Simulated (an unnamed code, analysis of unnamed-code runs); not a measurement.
# Migration in BaZrO3 (I4/mcm): H transfer from O to O, charge +1

How high is the barrier when H changes place in BaZrO3 (I4/mcm)? The case: H transfer from O to O, charge +1, in a cell of 20 host atoms with 1 H put in.

Calculated with the unnamed code; plane-wave PAW DFT, PBEsol; nudged elastic band between two relaxed defect structures at fixed charge in a uniform background.

### 1. Set-up

The cell holds 21 atoms: 4 Ba, 4 Zr, 12 O and 1 H. Its edges and angles: a = 5.897 Å, b = 5.897 Å, c = 8.380 Å, α = 90.0°, β = 90.0°, γ = 90.0°. It derives from BaZrO3 (space group I4/mcm). Nearest the centre at fractional (0.511, 0.250, 0.500): H21 at 0.49 Å, O17 at 1.40 Å, Zr6 at 1.48 Å, O16 at 1.56 Å, O10 at 2.56 Å, Ba4 at 2.56 Å, Ba2 at 2.56 Å, O12 at 2.56 Å. The cell carries charge +1.

The cell's shortest repeat is 5.9 Å.

### 2. Relaxation of the start point, charge +1

The ends come first: from an unrelaxed start the top is counted from too high an energy, and the barrier comes out too low. Small random displacements break the symmetry of the ideal sites, so that the defect can distort if it gains by it. The charge of +1 is set by the electron count, and a uniform background keeps the cell neutral.

Input file qp1_c20k8s.start/input.yaml:

```yaml
crystal:
  lattice:
    - [5.89717351, 0.0, 0.0]
    - [0.0, 5.89717351, 0.0]
    - [0.0, 0.0, 8.38025348]
  atoms:
    - { symbol: Ba, position: [0.0, 0.5, 0.25] }
    - { symbol: Ba, position: [0.5, 0.0, 0.75] }
    - { symbol: Ba, position: [0.0, 0.5, 0.75] }
    - { symbol: Ba, position: [0.5, 0.0, 0.25] }
    - { symbol: Zr, position: [0.0, 0.0, 0.0] }
    - { symbol: Zr, position: [0.5, 0.5, 0.5] }
    - { symbol: Zr, position: [0.0, 0.0, 0.5] }
    - { symbol: Zr, position: [0.5, 0.5, 0.0] }
    - { symbol: O, position: [0.0, 0.0, 0.75] }
    - { symbol: O, position: [0.5, 0.5, 0.25] }
    - { symbol: O, position: [0.0, 0.0, 0.25] }
    - { symbol: O, position: [0.5, 0.5, 0.75] }
    - { symbol: O, position: [0.22605345, 0.72605345, 0.5] }
    - { symbol: O, position: [0.72605345, 0.22605345, 0.0] }
    - { symbol: O, position: [0.27394655, 0.77394655, 0.0] }
    - { symbol: O, position: [0.77394655, 0.27394655, 0.5] }
    - { symbol: O, position: [0.27394655, 0.22605345, 0.5] }
    - { symbol: O, position: [0.77394655, 0.72605345, 0.0] }
    - { symbol: O, position: [0.22605345, 0.27394655, 0.0] }
    - { symbol: O, position: [0.72605345, 0.77394655, 0.5] }
    - { symbol: H, position: [0.592828, 0.253496, 0.5] }
total_charge: 1
basis:
  ecutwfc: 420
  xc_grid: 2
hamiltonian:
  xc: pbesol
kpoints:
  mp_grid: { grid: [2, 2, 2], shift: [0.5, 0.5, 0.5] }
scf:
  occupations: { method: fixed }
  max_iter: 150
output:
  forces: true
relax:
  f_tol: 0.02
  max_steps: 70
  random_displacement: { amplitude: 0.03, seed: 5720 }
```

Started as:

```console
dft run input.yaml --threads 32 --pin off --max-ram 84787MiB --backend cuda --events-out ev --progress --plain --runs-dir out --max-vram 78GiB
```

Numbers of over 12 decimals in the logs are rounded to 6 here.

Log:

```text
[... repeated set-up lines and file paths are left out, and long positions are rounded to six places ...]
The last accepted step is kept in <dir> (removed where the run ends without a failure and the disk answers)
Engine: dft, aarch64-unknown-linux-gnu
Pseudopotentials: kind: paw
Pseudopotential: Ba, paw, valence charge 10, recommended cutoff 420 eV (normal), Ba.paw
Pseudopotential: Zr, paw, valence charge 12, recommended cutoff 420 eV (normal), Zr.paw
Pseudopotential: O, paw, valence charge 6, recommended cutoff 420 eV (normal), O.paw
Pseudopotential: H, paw, valence charge 1, recommended cutoff 420 eV (normal), H.paw
Functional definition: PBEsol
  exchange = pbesol_x
  correlation = pbesol_c
[...]
Crystal: 21 atoms, lattice volume = 291.437 Å³
Basis set: ecut = 420 eV, 5649 PW (Γ), exchange–correlation on 80×80×120 points (8 copies of the dense FFT grid, shifted against one another)
Bands: 101, of which v1, the nominal top of the filled ones, is band 80 counted from 1 (79 counted from 0)
Symmetry: 1 space group operations
k-points: 4 of 8 (time reversal used)
Non-local potential: Ba, projectors of the file, l = 0: 3, l = 1: 2, l = 2: 2, l = 3: 2
Non-local potential: Zr, projectors of the file, l = 0: 3, l = 1: 2, l = 2: 2, l = 3: 2
Non-local potential: O, projectors of the file, l = 0: 2, l = 1: 2, l = 2: 1
Non-local potential: H, projectors of the file, l = 0: 2, l = 1: 1
PAW form: soft (Blöchl's): semilocal exchange-correlation on the pseudo side does not see the compensation charge
PAW frozen core: Ba, regenerated for the run's functional, and the local potential with it (the file was generated under x = pbe(κ = 0.804, μ = 0.219515), c = pbe(β = 0.066725))
PAW frozen core: Zr, regenerated for the run's functional, and the local potential with it (the file was generated under x = pbe(κ = 0.804, μ = 0.219515), c = pbe(β = 0.066725))
PAW frozen core: O, regenerated for the run's functional, and the local potential with it (the file was generated under x = pbe(κ = 0.804, μ = 0.219515), c = pbe(β = 0.066725))
PAW one-centre angular grid: Ba, 194 points (default); XC on 64 Gauss nodes
PAW one-centre angular grid: Zr, 590 points (default); XC on 64 Gauss nodes
PAW one-centre angular grid: O, 110 points (default); XC on 64 Gauss nodes
PAW one-centre angular grid: H, 110 points (default); XC on 64 Gauss nodes
Initial density: superposition of atomic densities (neutral atoms scaled as one to the charged cell's electrons: chi_scale 0, normalization atom), corrected by the library's trained network
Initial wavefunctions: pseudopotential atomic-orbital guess
[...]
Functional: x = pbesol(κ = 0.804, μ = 0.123457), c = pbesol(β = 0.046)
SCF iter   1: F=—  HF=-46756.270246 eV  |F-HF|=—  |Δ(HF+E_count)|=         —  Δρ=9.78e-3  dr2=3.89e-1  ethr=1.77e-3  ⟨swp⟩=4.8  Hψ=1382  notcnv=0  defer=75
preconditioner: auto → Resta (q_TF=auto, 2.469 Å⁻¹)  ε∞=3.7  [insulator: Δε(μ)=2.915 eV  Ē_g=16.246 eV  n_scr=66 (ndim 8)  ℏωp=26.8 eV  f_vac=0.000  ε∞_Penn≈3.7]
SCF iter   2: F=—  HF=-46756.171367 eV  |F-HF|=—  |Δ(HF+E_count)|=   9.89e-2  Δρ=4.64e-3  dr2=6.28e-2  ethr=2.43e-4  ⟨swp⟩=3.0  Hψ=688  notcnv=0  defer=76
SCF iter   3: F=—  HF=-46756.155448 eV  |F-HF|=—  |Δ(HF+E_count)|=   1.59e-2  Δρ=2.13e-3  dr2=1.63e-2  ethr=3.93e-5  ⟨swp⟩=3.0  Hψ=602  notcnv=0  defer=68
automatic band count: iteration 3 solves 99 bands in place of 101: the levels show a gap, and the empty bands left out lie too high to hold charge; the band table lists the bands solved (type scf.n_extra_bands for more)
[...]
SCF 1 converged in 7 iterations: F = -46756.149892 eV  dr2 = 9.08e-6
  greatest PAW one-centre occupation: 0.996 electrons in one spin orbital (limit 2), on the Zr atom at site 5 (counted from 0), in its partial waves of l = 0
relax step   1: F+E_penalty+E_count = -46756.14989169 eV  Δ(F+E_penalty+E_count) = +0.000e0 eV  max|allowed force component| = 1.011e1 eV/Å  Δτ_max = 0.0000 Å  (7 SCF iters, dr2 threshold 1.00e-5 eV, accepted)
[...]
automatic band count: iteration 1 solves 99 bands in place of 101: the levels show a gap, and the empty bands left out lie too high to hold charge; the band table lists the bands solved (type scf.n_extra_bands for more)
[...]
SCF 2 converged in 7 iterations: F = -46758.385489 eV  dr2 = 7.76e-6
[...]
SCF 3 converged in 6 iterations: F = -46758.873447 eV  dr2 = 9.05e-6
[...]
SCF 4 converged in 6 iterations: F = -46759.026875 eV  dr2 = 1.14e-5
[...]
SCF 5 converged in 6 iterations: F = -46759.063553 eV  dr2 = 1.18e-5
[...]
SCF 6 converged in 5 iterations: F = -46759.081156 eV  dr2 = 2.39e-5
[...]
SCF 7 converged in 5 iterations: F = -46759.090201 eV  dr2 = 9.83e-6
[...]
SCF 8 converged in 5 iterations: F = -46759.090206 eV  dr2 = 1.34e-8
[...]
SCF 9 converged in 7 iterations: F = -46759.090294 eV  dr2 = 1.05e-8
[...]
SCF 10 converged in 5 iterations: F = -46759.090591 eV  dr2 = 2.07e-7
[...]
SCF iter   2: F=—  HF=-46759.090753 eV  |F-HF|=—  |Δ(HF+E_count)|=   3.16e-5  Δρ=1.08e-4  dr2=2.70e-5  ethr=8.20e-8  ⟨swp⟩=2.2  Hψ=580  notcnv=0  defer=52
SCF iter   3: F=—  HF=-46759.090729 eV  |F-HF|=—  |Δ(HF+E_count)|=   2.34e-5  Δρ=5.96e-5  dr2=9.06e-6  ethr=1.69e-8  ⟨swp⟩=2.0  Hψ=578  notcnv=0  defer=50
SCF iter   4: F=—  HF=-46759.090728 eV  |F-HF|=—  |Δ(HF+E_count)|=   1.68e-6  Δρ=1.31e-5  dr2=4.15e-7  ethr=5.66e-9  ⟨swp⟩=2.0  Hψ=572  notcnv=0  defer=50
SCF iter   5: F=-46759.090728 eV  HF=-46759.090728 eV  |F-HF|=1.46e-8  |Δ(HF+E_count)|=   8.66e-9  Δρ=3.79e-6  dr2=3.57e-8  ethr=6.25e-11  ⟨swp⟩=5.0  Hψ=1388  notcnv=0
SCF 11 converged in 5 iterations: F = -46759.090728 eV  dr2 = 3.57e-8
relax step  11: F+E_penalty+E_count = -46759.09072752 eV  Δ(F+E_penalty+E_count) = -1.368e-4 eV  max|allowed force component| = 1.850e-3 eV/Å  Δτ_max = 0.0030 Å  (5 SCF iters, accepted)
SCF converged after 5 iterations
Free energy (F): -46759.090728 eV
Harris-Foulkes:  -46759.090728 eV  (|F-HF|=1.46e-8)
Internal energy: -46759.090728 eV  (E = F + TS)
E sigma→0 (E₀):  -46759.090728 eV
Fermi energy:    9.762028 eV
--- Per-component energies (eV) ---
  E_band       = -367.988811
  E_kinetic    = 4127.689733
  E_local      = -7671.782760  (includes V_loc(G=0)·N_el)
  E_nonlocal   = 1119.755495
  E_hartree    = 2699.269576
  E_xc         = -2201.582593
  E_vxc        = -2449.356871  (∫ρ·V_xc dr)
  E_paw        = -33983.007086  (= ΣΔE_a)
  E_vpaw       = -892.864299  (= ΣTr[D̂ρ^β])
  E_aug_tail   = 0.028302  (compensation charges beyond the density's cutoff)
  E_ewald      = -10851.153464
  E_core_change = 1.692069  (= ΣΔE_core)
  E_smearing   = -0.000000  (= −TS)
  E_closure    = 0.000000  (closes the sum)
  E_deformation_potential = 20.888224  (in the stress; not in F)
  Σ components = -46759.090728   (vs F -46759.090728, Δ=0.00e0)
--- Forces (eV/Å), atoms counted from 1 ---
  atom   1  Ba     0.00132262     0.00122443     0.00095523
  atom   2  Ba    -0.00096930    -0.00096635    -0.00056785
  atom   3  Ba     0.00130548     0.00130880    -0.00080997
  atom   4  Ba    -0.00101529    -0.00087759     0.00062561
  atom   5  Zr     0.00045525    -0.00013754    -0.00000419
  atom   6  Zr     0.00157172     0.00180813     0.00004396
  atom   7  Zr     0.00185107     0.00140590     0.00003437
  atom   8  Zr    -0.00010553     0.00044848     0.00006508
  atom   9  O     -0.00041554     0.00057699    -0.00001625
  atom  10  O      0.00066826    -0.00037384    -0.00007391
  atom  11  O     -0.00037562     0.00059367    -0.00006408
  atom  12  O      0.00059245    -0.00033471    -0.00007994
  atom  13  O     -0.00140764    -0.00162660     0.00004374
  atom  14  O      0.00000643     0.00017549    -0.00011154
  atom  15  O      0.00037035     0.00039435     0.00000347
  atom  16  O     -0.00099848    -0.00099647    -0.00003525
  atom  17  O     -0.00125877    -0.00110160     0.00002966
  atom  18  O     -0.00004577    -0.00023816    -0.00005550
  atom  19  O     -0.00036573     0.00002007    -0.00005212
  atom  20  O     -0.00134647    -0.00116911    -0.00007119
  atom  21  H      0.00017755    -0.00011899     0.00014997
  max |Σ_I F_I| component: 1.70e-5 eV/Å
--- Relaxed structure (11 steps of the walk, 11 accepted, 0 SCFs on fresh bases) ---
  F+E_penalty+E_count = -46759.09072752 eV   max|allowed force component| = 1.850e-3 eV/Å
  atoms:
    - { symbol: Ba, position: [-0.004126, 0.501878, 0.238588] }
    - { symbol: Ba, position: [0.497560, 0.003556, 0.767223] }
    - { symbol: Ba, position: [-0.004129, 0.501873, 0.760922] }
    - { symbol: Ba, position: [0.497559, 0.003548, 0.232287] }
    - { symbol: Zr, position: [-0.001986, 0.003440, -0.000243] }
    - { symbol: Zr, position: [0.488136, 0.527254, 0.499756] }
    - { symbol: Zr, position: [0.021249, -0.005859, 0.499756] }
    - { symbol: Zr, position: [0.497442, 0.504007, -0.000244] }
    - { symbol: O, position: [0.002097, 0.005070, 0.748097] }
    - { symbol: O, position: [0.499048, 0.508106, 0.251419] }
    - { symbol: O, position: [0.002100, 0.005047, 0.251419] }
    - { symbol: O, position: [0.499060, 0.508083, 0.748098] }
    - { symbol: O, position: [0.198550, 0.704552, 0.499764] }
    - { symbol: O, position: [0.737571, 0.243564, -0.000233] }
    - { symbol: O, position: [0.258166, 0.764160, -0.000248] }
    - { symbol: O, position: [0.774049, 0.280049, 0.499751] }
    - { symbol: O, position: [0.297324, 0.211822, 0.499754] }
    - { symbol: O, position: [0.759149, 0.743523, -0.000243] }
    - { symbol: O, position: [0.237536, 0.265137, -0.000237] }
    - { symbol: O, position: [0.705846, 0.803295, 0.499762] }
    - { symbol: H, position: [0.655032, 0.161084, 0.499746] }
```

Wall time 4.4 s (1 × NVIDIA GB200 with 32 threads of Arm Neoverse V2, shared host); peak memory 1.1 GiB; 20 s of CPU time.

The steps of the relaxation:

```tsv
step	energy less that of the first step (eV)	largest force component (eV/Å)
1	0.0000	10.1126
2	-2.2356	2.2492
3	-2.7236	1.1811
4	-2.8770	0.5822
5	-2.9137	0.3691
6	-2.9313	0.2795
7	-2.9403	0.0255
8	-2.9403	0.0260
9	-2.9404	0.0240
10	-2.9407	0.0214
11	-2.9408	0.0019
```

The atoms that moved most (Å, from the sites as typed, ahead of the random displacement, the mean shift of all atoms taken out):

```tsv
atom	dx	dy	dz	length
H21	0.360	-0.542	0.000	0.651
O20	-0.126	0.176	0.000	0.216
O13	-0.169	-0.124	0.000	0.210
Zr6	-0.077	0.164	0.000	0.181
O17	0.131	-0.081	0.000	0.154
Ba4	-0.021	0.024	-0.146	0.150
Ba2	-0.021	0.024	0.146	0.150
O18	-0.094	0.106	0.000	0.142
```

Neighbours of H21 at the end:

```tsv
atom	distance (Å)
O16	0.992
O17	2.131
O20	2.131
Zr6	2.373
Zr7	2.373
Ba4	2.598
Ba2	2.598
O10	3.060
O12	3.060
O11	3.060
O9	3.061
```

Numbers from this step:

```
free energy                                                                                       : -46759.0907 eV
r.m.s. move of the farther half of the atoms                                                      : 0.08347 Å
largest move from the ideal geometry of this structure, a common shift of the far atoms taken out : 0.6768 Å
```

The relaxation gained 2.941 eV and ended with a largest force component of 0.0019 eV/Å.

### 3. Relaxation of the end point, charge +1

The end point is relaxed in the same cell and settings, so that the two energies compare. Atoms more than 3.2 Å from the middle of the hop start where the first relaxation left them, the nearer ones on or close to their ideal places, with small random displacements.

Input file qp1_c20k8s.end/input.yaml:

```yaml
crystal:
  lattice:
    - [5.89717351, 0.0, 0.0]
    - [0.0, 5.89717351, 0.0]
    - [0.0, 0.0, 8.38025348]
  atoms:
    - { symbol: Ba, position: [-0.00250833, 0.49810801, 0.23883068] }
    - { symbol: Ba, position: [0.5, 0.0, 0.75] }
    - { symbol: Ba, position: [-0.00251084, 0.49810292, 0.76116438] }
    - { symbol: Ba, position: [0.5, 0.0, 0.25] }
    - { symbol: Zr, position: [-0.00036766, -0.00033008, -1.07e-06] }
    - { symbol: Zr, position: [0.5, 0.5, 0.5] }
    - { symbol: Zr, position: [0.0228669, -0.00962883, 0.49999868] }
    - { symbol: Zr, position: [0.49906016, 0.50023728, -1.64e-06] }
    - { symbol: O, position: [0.00371501, 0.0013006, 0.74833923] }
    - { symbol: O, position: [0.5, 0.5, 0.25] }
    - { symbol: O, position: [0.0037184, 0.00127759, 0.25166128] }
    - { symbol: O, position: [0.5, 0.5, 0.75] }
    - { symbol: O, position: [0.2001676, 0.70078226, 0.50000613] }
    - { symbol: O, position: [0.7391887, 0.23979366, 9.13e-06] }
    - { symbol: O, position: [0.25978363, 0.76039003, -5.86e-06] }
    - { symbol: O, position: [0.77394655, 0.27394655, 0.5] }
    - { symbol: O, position: [0.27394655, 0.22605345, 0.5] }
    - { symbol: O, position: [0.76076727, 0.73975299, -1.06e-06] }
    - { symbol: O, position: [0.23915366, 0.261367, 4.93e-06] }
    - { symbol: O, position: [0.72605345, 0.77394655, 0.5] }
    - { symbol: H, position: [0.428438, 0.246504, 0.5] }
total_charge: 1
basis:
  ecutwfc: 420
  xc_grid: 2
hamiltonian:
  xc: pbesol
kpoints:
  mp_grid: { grid: [2, 2, 2], shift: [0.5, 0.5, 0.5] }
scf:
  occupations: { method: fixed }
  max_iter: 150
output:
  forces: true
relax:
  f_tol: 0.02
  max_steps: 70
  random_displacement: { amplitude: 0.01, seed: 5720 }
```

Log:

```text
[...]
Crystal: 21 atoms, lattice volume = 291.437 Å³
Basis set: ecut = 420 eV, 5649 PW (Γ), exchange–correlation on 80×80×120 points (8 copies of the dense FFT grid, shifted against one another)
Bands: 101, of which v1, the nominal top of the filled ones, is band 80 counted from 1 (79 counted from 0)
Symmetry: 1 space group operations
k-points: 4 of 8 (time reversal used)
[...]
SCF iter   1: F=—  HF=-46755.965737 eV  |F-HF|=—  |Δ(HF+E_count)|=         —  Δρ=8.60e-3  dr2=2.71e-1  ethr=1.77e-3  ⟨swp⟩=4.8  Hψ=1374  notcnv=0  defer=76
[...]
SCF iter   3: F=—  HF=-46755.892983 eV  |F-HF|=—  |Δ(HF+E_count)|=   8.19e-3  Δρ=1.71e-3  dr2=9.82e-3  ethr=2.46e-5  ⟨swp⟩=3.0  Hψ=595  notcnv=0  defer=68
[...]
SCF 1 converged in 7 iterations: F = -46755.890050 eV  dr2 = 4.14e-6
[...]
- { symbol: Ba, position: [0.505526, 0.001072, 0.224014] }
    - { symbol: Zr, position: [0.003777, 0.003523, -8.115851073175468e-5] }
    - { symbol: Zr, position: [0.507338, 0.524887, 0.499920] }
    - { symbol: Zr, position: [-0.018054, -0.000587, 0.499924] }
    - { symbol: Zr, position: [0.503145, 0.502837, -8.610061475227418e-5] }
    - { symbol: O, position: [-0.001193, 0.006043, 0.748494] }
    - { symbol: O, position: [0.500762, 0.508016, 0.251341] }
    - { symbol: O, position: [-0.001209, 0.006008, 0.251337] }
    - { symbol: O, position: [0.500728, 0.507996, 0.748489] }
    - { symbol: O, position: [0.204604, 0.714403, 0.499916] }
    - { symbol: O, position: [0.742988, 0.244516, -7.498927155831629e-5] }
    - { symbol: O, position: [0.262142, 0.763698, -7.259962603555464e-5] }
    - { symbol: O, position: [0.792325, 0.302064, 0.499921] }
    - { symbol: O, position: [0.301785, 0.205060, 0.499840] }
    - { symbol: O, position: [0.759544, 0.747159, -8.551823055990642e-5] }
    - { symbol: O, position: [0.245464, 0.261213, -6.867705054841233e-5] }
    - { symbol: O, position: [0.689668, 0.817106, 0.499922] }
    - { symbol: H, position: [0.419767, 0.087665, 0.499977] }
[key lines of the parts left out:]
SCF converged after 6 iterations
Free energy (F): -46759.007025 eV
Fermi energy:    9.762798 eV
```

Wall time 5.5 s (1 × NVIDIA GB200 with 32 threads); peak memory 1.1 GiB.

Relaxation path:

```tsv
step	energy less that of the first step (eV)	largest force component (eV/Å)
1	0.0000	9.5601
2	-2.2877	3.0521
3	-2.8713	1.0180
4	-3.0412	0.5782
5	-3.0730	0.4588
6	-3.0893	0.1617
7	-3.1035	0.1577
8	-3.1034	0.5260
9	-3.1035	0.1574
10	-3.1034	0.5248
11	-3.1122	0.2495
12	-3.1168	0.0203
13	-3.1168	0.0203
14	-3.1170	0.0139
```

Relaxation steps 8, 10 were tried and not accepted.

The atoms that moved most (Å, from the sites as typed, ahead of the random displacement, the mean shift of all atoms taken out):

```tsv
atom	dx	dy	dz	length
H21	-0.053	-0.936	0.000	0.937
O20	-0.217	0.255	0.000	0.335
Zr7	-0.244	0.054	0.000	0.250
Ba2	0.030	0.007	0.217	0.219
Ba4	0.030	0.007	-0.217	0.219
O17	0.162	-0.123	-0.001	0.203
O16	0.106	0.167	0.000	0.198
Zr6	0.041	0.148	0.000	0.153
```

Neighbours of H21 at the end:

```tsv
atom	distance (Å)
O17	0.982
O20	2.254
Ba2	2.421
Ba4	2.422
O16	2.535
O13	2.541
Zr6	2.630
Zr7	2.634
```

This step gave:

```yaml
free_energy: -46759.0070 eV
r_m_s_move_of_the_farther_half_of_the_atoms: 0.08872 Å
largest_move_from_the_ideal_geometry_of_this_structure_a_common_shift_of_the_far_atoms_taken_out: 0.9622 Å
```

The relaxation gained 3.117 eV and ended with a largest force component of 0.014 eV/Å. The end lies 0.084 eV above the start.

(Continued in part 2 of 2.)

[Logs are printed without paths, hosts, clocks, repeated set-up lines and the standing remarks that a program may print on its own settings, such as how far it seeks lower states.]

[Hosts, paths, dates, database ids (printed as entryN), source tags and the programs' standing remarks are cut or masked in the printed files.]
